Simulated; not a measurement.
# Rb_Al in Al2O3 (R-3c), charge +1, part 2 of 2

How does the lattice of Al2O3 (R-3c) respond to Rb_Al at charge +1, and which states lie at the filling edge? The model is a cell of 80 host atoms with 1 Al taken out and 1 Rb put in.

Plane-wave PAW DFT, PBEsol; relaxation and single points of a defect supercell at fixed charge in a uniform background.

So far: The structure; Relaxation, PBEsol.

## 2. Relaxation, PBEsol (continued)

Level of this step: plane-wave PAW DFT, PBEsol; relaxation of all atoms of a defect supercell at fixed charge in a uniform background; PAW set soft_1.

Step by step:

| step | energy less that of the first step (eV) | largest force component (eV/Å) |
| --- | --- | --- |
| 1 | 0.0000 | 5.8097 |
| 2 | -5.8756 | 2.7830 |
| 3 | -7.7837 | 2.2741 |
| 4 | -8.6335 | 0.5075 |
| 5 | -8.7500 | 0.1679 |
| 6 | -8.7603 | 0.0516 |
| 7 | -8.7611 | 0.0115 |

The atoms that moved most (Å, from the sites as typed, ahead of the random displacement, the mean shift of all atoms taken out):

| atom | dx | dy | dz | length |
| --- | --- | --- | --- | --- |
| O26 | -0.228 | 0.449 | 0.026 | 0.504 |
| O49 | 0.502 | -0.027 | 0.026 | 0.504 |
| O20 | -0.274 | -0.421 | 0.026 | 0.503 |
| Rb2 | 0.000 | 0.000 | 0.482 | 0.482 |
| O47 | 0.004 | 0.125 | -0.116 | 0.171 |
| O18 | 0.106 | -0.065 | -0.116 | 0.170 |
| O25 | -0.109 | -0.059 | -0.116 | 0.170 |
| O79 | -0.006 | 0.100 | -0.050 | 0.112 |

The largest force component ends at 0.0115 eV/Å, within the tolerance of 0.02 eV/Å. The energy fell by 8.76 eV, counted from the randomly displaced start.

Neighbours of Rb2 at the end:

| atom | distance (Å) |
| --- | --- |
| O20 | 2.197 |
| O49 | 2.197 |
| O26 | 2.197 |
| O25 | 2.486 |
| O47 | 2.486 |
| O18 | 2.486 |
| O38 | 2.941 |
| O65 | 2.941 |
| O57 | 2.941 |
| Al33 | 2.994 |
| Al63 | 2.994 |
| Al53 | 2.994 |

## 3. Levels and charges at this geometry

The relaxed structure is kept and the sampling changed to a 2×2×2 shifted mesh. This run also reports how far each state near the gap is spread, and the spin density at the nuclei.

The sampling is now a 2×2×2 shifted mesh.

Input file qp1_M3.point/input.yaml:

```yaml
crystal:
  checkpoint: "../qp1_M3.relax.run"
  host: checkpoint
total_charge: 1
basis:
  ecutwfc: 420
  xc_grid: 2
hamiltonian:
  xc: pbesol
  pseudopotentials: { kind: paw, paw: { folder: soft_1 }, xc_functional: pbe }
kpoints:
  mp_grid: { grid: [2, 2, 2], shift: [0.5, 0.5, 0.5] }
magnetization:
  spin_polarized: true
  initial_magnetization: 3
  spin_locking: { lock_magnetization: hard }
scf:
  occupations: { method: fermi_dirac, width: 0.01 }
  max_iter: 60
output:
  forces: true
  eigenvalues: true
  charged_corrections:
    epsilon: [3.29, 3.29, 3.26]
    static_epsilon: [9.66, 9.66, 11.75]
    defect_position: [0.426023, 0.426023, 0.426023]
  eigenstates: { localisation: true }
  populations: true
  efg: {}
checkpoint:
  read: "../qp1_M3.relax.run"
  write: "../qp1_M3.point.run"
  compress: false
  write_wavefunctions: false
  write_every: 100000
```

Launch:

```console
$ dft run input.yaml --threads 4 --pin off --max-ram 7536MiB --backend cpu --events-out ev --progress --plain --runs-dir out
```

Numbers of over 12 decimals in the logs are rounded to 6 here.

Output:

```text
[...]
crystal.checkpoint: the structure is that of <dir>, a `relax` run, at its step 7: its result, under pbesol at a charge of 1 e; 80 atoms read, 0 with a starting moment; crystal.structure_sha256 for this input is
Rb: output.efg is read without spin–orbit coupling, which moves field gradients at and beside such atoms by some per cent and up to a factor of two; PAW files take it under magnetization.noncollinear and magnetization.spin_orbit
[...]
Crystal: 80 atoms, lattice volume = 684.717 Å³
Basis set: ecut = 420 eV, 13355 PW (Γ), exchange–correlation on 144×144×144 points (8 copies of the dense FFT grid, shifted against one another)
Bands: 276, of which v1, the nominal top of the filled ones, is band 195 counted from 1 (194 counted from 0)
Symmetry: 1 space group operations
[...]
k-points: 4 of 8 (time reversal used)
[...]
Stability of the state it starts from, as read at its close in the collinear treatment: not read negative (Ritz values of 1 − χ₀K, real part plus size of imaginary part, from 1.0 to 1.2, by its mixing steps under no symmetry); [...]
Starting moments: Σ|m| = 3 μB on 80 of 80 sites; this step starts from the density that it was given
[...]
iter 1 solved again at ethr=1.02e-4 eV; its pass at ethr=3.10e-3 eV (dr2=3.96e-1 eV) is discarded
[...]
SCF iter  12: F=-46519.409722 eV  HF=-46519.409722 eV  |F-HF|=1.99e-8  |Δ(HF+E_count)|=   7.27e-9  Δρ=1.51e-6 (↑3.61e-7 ↓1.51e-6)  dr2=2.58e-8  dr2_m=3.81e-9  M=3.000 μB ∫|m|=3.183 μB  ethr=2.57e-11  ⟨swp⟩=3.0  Hψ=4691  notcnv=0
SCF 1 converged in 12 iterations: F = -46519.409722 eV  dr2 = 2.58e-8
[...]
SCF converged after 12 iterations
[...]
Magnetization: 3.0000 μB (196.0000 up, 193.0000 down)
Absolute magnetization: 3.1840 μB (∫|ρ↑−ρ↓|, with the PAW one-centre terms)
[...]
Per-site moments (μB) at R_I (Å): [(-0.00149097, 0.777121), (0.189290, 0.906343), (1.012879318551749e-5, 0.766789), [... 77 left out ...]
Free energy (F): -46519.409722 eV
[...]
Internal energy: -46519.409443 eV  (E = F + TS)
E sigma→0 (E₀):  -46519.409583 eV
Entropy (-TS):   -0.000279 eV (-0.003 meV/atom)
Fermi energy:    7.985901 (↑ 11.031404, ↓ 7.985489) eV
[...]
--- Forces (eV/Å), atoms counted from 1 ---
  atom   1  Al     0.00664345     0.00167123     0.07313367
  atom   2  Rb     0.00156618     0.00161364    -0.18229077
  [... 15 atoms left out ...]
  atom  18  O     -0.00981568     0.02205667     0.04647021
  [... 1 atom left out ...]
  atom  20  O     -0.01463036     0.05850063     0.04264520
  [... 4 atoms left out ...]
  atom  25  O      0.02165773    -0.00542531     0.04716376
  atom  26  O      0.05704522    -0.02024831     0.04426572
  [... 20 atoms left out ...]
  atom  47  O     -0.01415852    -0.02266765     0.04557799
  [... 1 atom left out ...]
  atom  49  O     -0.04354719    -0.04082355     0.04348768
  [... 3 atoms left out ...]
  atom  53  Al    -0.10561313    -0.05529220    -0.21313296
  [... 9 atoms left out ...]
  atom  63  Al     0.10327232    -0.06225315    -0.21182879
  [... 17 atoms left out ...]
  max |Σ_I F_I| component: 6.31e-5 eV/Å
--- PAW observables at the nuclei: V_zz in 10²¹ V/m², potentials from the cell's mean, atoms counted from 1 ---
  atom   1  Al V_zz =    +0.572447   η = 0.0099   by run symmetry: allowed
            electrostatic potential = -1232.081265 V   contact ρ = 10081.471339 e/Å³   contact ρ_s (e/Å³): all electrons -0.076588, valence -0.078055
  atom   2  Rb V_zz =    -8.387422   η = 0.0019   by run symmetry: allowed
[...]
atom  18  O  V_zz =    +2.098133   η = 0.3707   by run symmetry: allowed
[...]
atom  20  O  V_zz =    +7.093605   η = 0.5370   by run symmetry: allowed
[...]
atom  25  O  V_zz =    +2.110021   η = 0.3408   by run symmetry: allowed
[...]
atom  26  O  V_zz =    +7.101503   η = 0.5359   by run symmetry: allowed
[...]
atom  47  O  V_zz =    +2.092151   η = 0.3795   by run symmetry: allowed
[...]
atom  49  O  V_zz =    +7.116589   η = 0.5344   by run symmetry: allowed
[...]
atom  53  Al V_zz =    -0.778219   η = 0.9394   by run symmetry: allowed
[...]
atom  63  Al V_zz =    -0.779973   η = 0.9349   by run symmetry: allowed
[...]
F Makov-Payne    = n/a  (the rows are of the electrons' constant alone; dft place-levels tells what screens the charge)
[...]
--- Band table (eV; the first three rows and the last of 8) ---
[...]
[... further k-points left out ...]
--- Löwdin populations: 80 sites ---
  site symbol       q [e]    m [muB]
     0     Al      1.7745    -0.0089
     1     Rb      7.7516     0.2071
  [... 15 atoms left out ...]
    17      O      6.7389     0.1937
  [... 1 atom left out ...]
    19      O      6.6524     0.4469
  [... 4 atoms left out ...]
    24      O      6.7397     0.1921
    25      O      6.6522     0.4471
  [... 20 atoms left out ...]
    46      O      6.7386     0.1942
  [... 1 atom left out ...]
    48      O      6.6520     0.4475
  [... 3 atoms left out ...]
    52     Al      1.7610    -0.0115
  [... 9 atoms left out ...]
    62     Al      1.7610    -0.0115
  [... 17 atoms left out ...]
  spilling = 0.007871 (of n_electrons = 389.000000)
```

Elapsed: 2 min, on 4 threads of Arm Neoverse V2, shared host; peak memory 4 GiB.

Reading the cycles: dr2 is the Hartree energy of the density residual (eV), the measure of convergence; HF is the Harris–Foulkes estimate of the energy, which meets the free energy F at convergence.

Under PBEsol at a 2×2×2 shifted mesh the largest force component on this structure is 0.21 eV/Å, so it isn't at rest in these settings.

States next to the filling edge at the first k-point, on the run's own zero (eigenstates.tsv). The participation number counts the atoms that a state is spread over, of 80; bands count from 0.

| spin | band | energy (eV) | occupation | participation | largest share on | share |
| --- | --- | --- | --- | --- | --- | --- |
| down | 187 | 7.481 | 1.00 | 36.6 | O35 | 0.05 |
| down | 188 | 7.580 | 1.00 | 39.6 | O9 | 0.05 |
| down | 189 | 7.588 | 1.00 | 31.2 | O6 | 0.07 |
| down | 190 | 7.647 | 1.00 | 15.8 | O26 | 0.13 |
| down | 191 | 7.782 | 1.00 | 18.7 | O25 | 0.12 |
| down | 192 | 7.847 | 1.00 | 14.0 | O47 | 0.14 |
| down | 193 | 8.033 | 0.01 | 10.4 | O47 | 0.17 |
| down | 194 | 8.693 | 0.00 | 9.8 | O49 | 0.15 |
| down | 195 | 8.713 | 0.00 | 10.0 | O20 | 0.15 |
| down | 196 | 14.180 | 0.00 | 77.2 | O38 | 0.02 |
| down | 197 | 15.636 | 0.00 | 77.1 | O16 | 0.02 |
| up | 190 | 7.499 | 1.00 | 33.2 | O40 | 0.06 |
| up | 191 | 7.567 | 1.00 | 36.7 | O6 | 0.05 |
| up | 192 | 7.630 | 1.00 | 34.7 | O6 | 0.06 |
| up | 193 | 7.693 | 1.00 | 12.5 | O25 | 0.15 |
| up | 194 | 7.896 | 1.00 | 19.0 | O26 | 0.08 |
| up | 195 | 7.912 | 1.00 | 17.7 | O20 | 0.09 |
| up | 196 | 14.149 | 0.00 | 77.3 | O38 | 0.02 |
| up | 197 | 15.604 | 0.00 | 77.2 | O16 | 0.02 |
| up | 198 | 16.479 | 0.00 | 57.4 | Rb2 | 0.04 |
| up | 199 | 16.625 | 0.00 | 43.7 | Rb2 | 0.07 |
| up | 200 | 16.651 | 0.00 | 44.1 | Rb2 | 0.08 |

Under PBEsol at the first k-point of a 2×2×2 shifted mesh, the highest filled state is spin up, spread over 18 of 80 atoms, and the lowest empty one, 0.12 eV above it, is spin down, spread over 10 of 80 atoms.

Valence electrons by atom (Löwdin), nearest atoms first, with the excess over far atoms of the same element, which can also hold differences between inequivalent host sites (the log counts sites from 0):

| atom | distance from the centre (Å) | electrons | excess |
| --- | --- | --- | --- |
| Rb2 | 0.48 | 7.752 | - |
| O47 | 2.13 | 6.739 | -0.029 |
| O25 | 2.14 | 6.740 | -0.028 |
| O18 | 2.14 | 6.739 | -0.029 |
| O26 | 2.32 | 6.652 | -0.115 |
| O49 | 2.33 | 6.652 | -0.116 |
| O20 | 2.33 | 6.652 | -0.115 |
| Al1 | 2.58 | 1.775 | 0.040 |

The largest moments in the atoms' spheres: O49 0.37, O26 0.37, O20 0.37, Rb2 0.19, O80 0.17, O79 0.17 μB.

Isotropic hyperfine couplings from the contact spin densities (Fermi contact term with core polarisation, no dipolar part), the largest:

| atom | isotope | distance from the centre (Å) | contact spin density (e/Å³) | A (MHz) |
| --- | --- | --- | --- | --- |
| O49 | 17O | 2.33 | 0.234 | -7.0 |
| O26 | 17O | 2.32 | 0.233 | -7.0 |
| O20 | 17O | 2.33 | 0.233 | -7.0 |
| O80 | 17O | 4.26 | 0.231 | -6.9 |
| O79 | 17O | 4.25 | 0.230 | -6.9 |
| O76 | 17O | 4.26 | 0.230 | -6.9 |
| Al53 | 27Al | 2.87 | -0.0904 | -5.2 |
| Al63 | 27Al | 2.86 | -0.0904 | -5.2 |
| Al33 | 27Al | 2.87 | -0.0900 | -5.2 |
| Al54 | 27Al | 3.57 | -0.0782 | -4.5 |

From the caveats of place-levels on the PBEsol run of this state at a 2×2×2 shifted mesh, each cut to its opening words:

- charge +1 (3 μB): it parts from the run at its places by a charge that spreads by about 1.9 Å along one vector (1.4 Å or more is wide), by its potential at epsilon [3.29, 3.29, [...]
- charge +1 (3 μB): its alignment with the host at atomic sites is doubtful: the mean over the far sites moves by -0.0880 eV from their farther parts to their nearer, more than [...]
- charge +1 (3 μB): the host's ions (past the first shell or, of a walk that freed a part, those that it held) aren't shown at rest: they stand up to 0.114 Å off their sites, 1.12 [...]
- charge +1 (3 μB): its sublattices stand up to 0.0403 Å off the host's, which by the two runs' forces adds about -0.01 eV to its energy against the host's, and moves the band [...]
- charge +1 (3 μB): its displacements don't fall off away from the defect: farther atoms stand 0.021 Å off the host's places

## 4. Results

```json
{
  "charge": "+1",
  "total moment": "3.00 μB, locked in the input",
  "energy over the lowest state of this charge, uncorrected": "0.08 eV",
  "energy gained in the first finished relaxation of this state as set up": "8.76 eV, from the randomly displaced start",
  "largest displacement from the ideal sites": "0.50 Å",
  "neighbours of Rb2": "O 2.20, O 2.20, O 2.20, O 2.49, O 2.49, O 2.49 Å",
  "correction by place-levels, image charge and alignment (PBEsol)": "0.35 eV",
  "move of Rb2 off its site": "0.48 Å",
  "highest filled state at the first k-point": "spin up, spread over 18 of 80 atoms",
  "lowest empty state at the first k-point": "0.12 eV above it, spin down, spread over 10 of 80 atoms",
  "largest moment in an atom's sphere": "0.37 μB on O49; 2 others come within a tenth of that"
}
```

At charge +1 the cell relaxes by 8.76 eV from its start (a figure that depends in part on that start) in its first finished relaxation; after the last one (PBEsol) atoms stand up to 0.50 Å from the ideal sites; at the first k-point the highest filled state is spread over 18 of 80 atoms and the lowest empty one lies 0.12 eV above it. place-levels (PBEsol) holds charge +1 at 1 μB (lowest) and 3 μB (0.08 eV over the lowest), and puts (+1/0) at 0.37 eV above the valence top, with a gap of 6.04 eV. Another run of this charge, with another spin or start, lies 0.08 eV lower under PBEsol at a 2×2×2 shifted mesh, a margin that sampling or further relaxation can turn. The energy fell by 8.761 eV from the randomly displaced start; against the sites as typed, O26 ends farthest off, by 0.50 Å, once the mean shift is taken out. Limits: PBEsol makes the gap too small and tends to spread out bound carriers; force components of up to 0.21 eV/Å remain in a run at the final settings.

[Logs are printed without paths, hosts, clocks, repeated set-up lines and the standing remarks that a program may print on its own settings, such as how far it seeks lower states.]

[Hosts, paths, dates, database ids (printed as entryN), source tags and the programs' standing remarks are cut or masked in the printed files.]

[A defect's name tells the site on which it was built; relaxed atoms can leave that site.]

[For some hosts the program warned that the k-mesh of the response run may be too coarse for force constants and the static dielectric constant; such warnings are not shown here.]
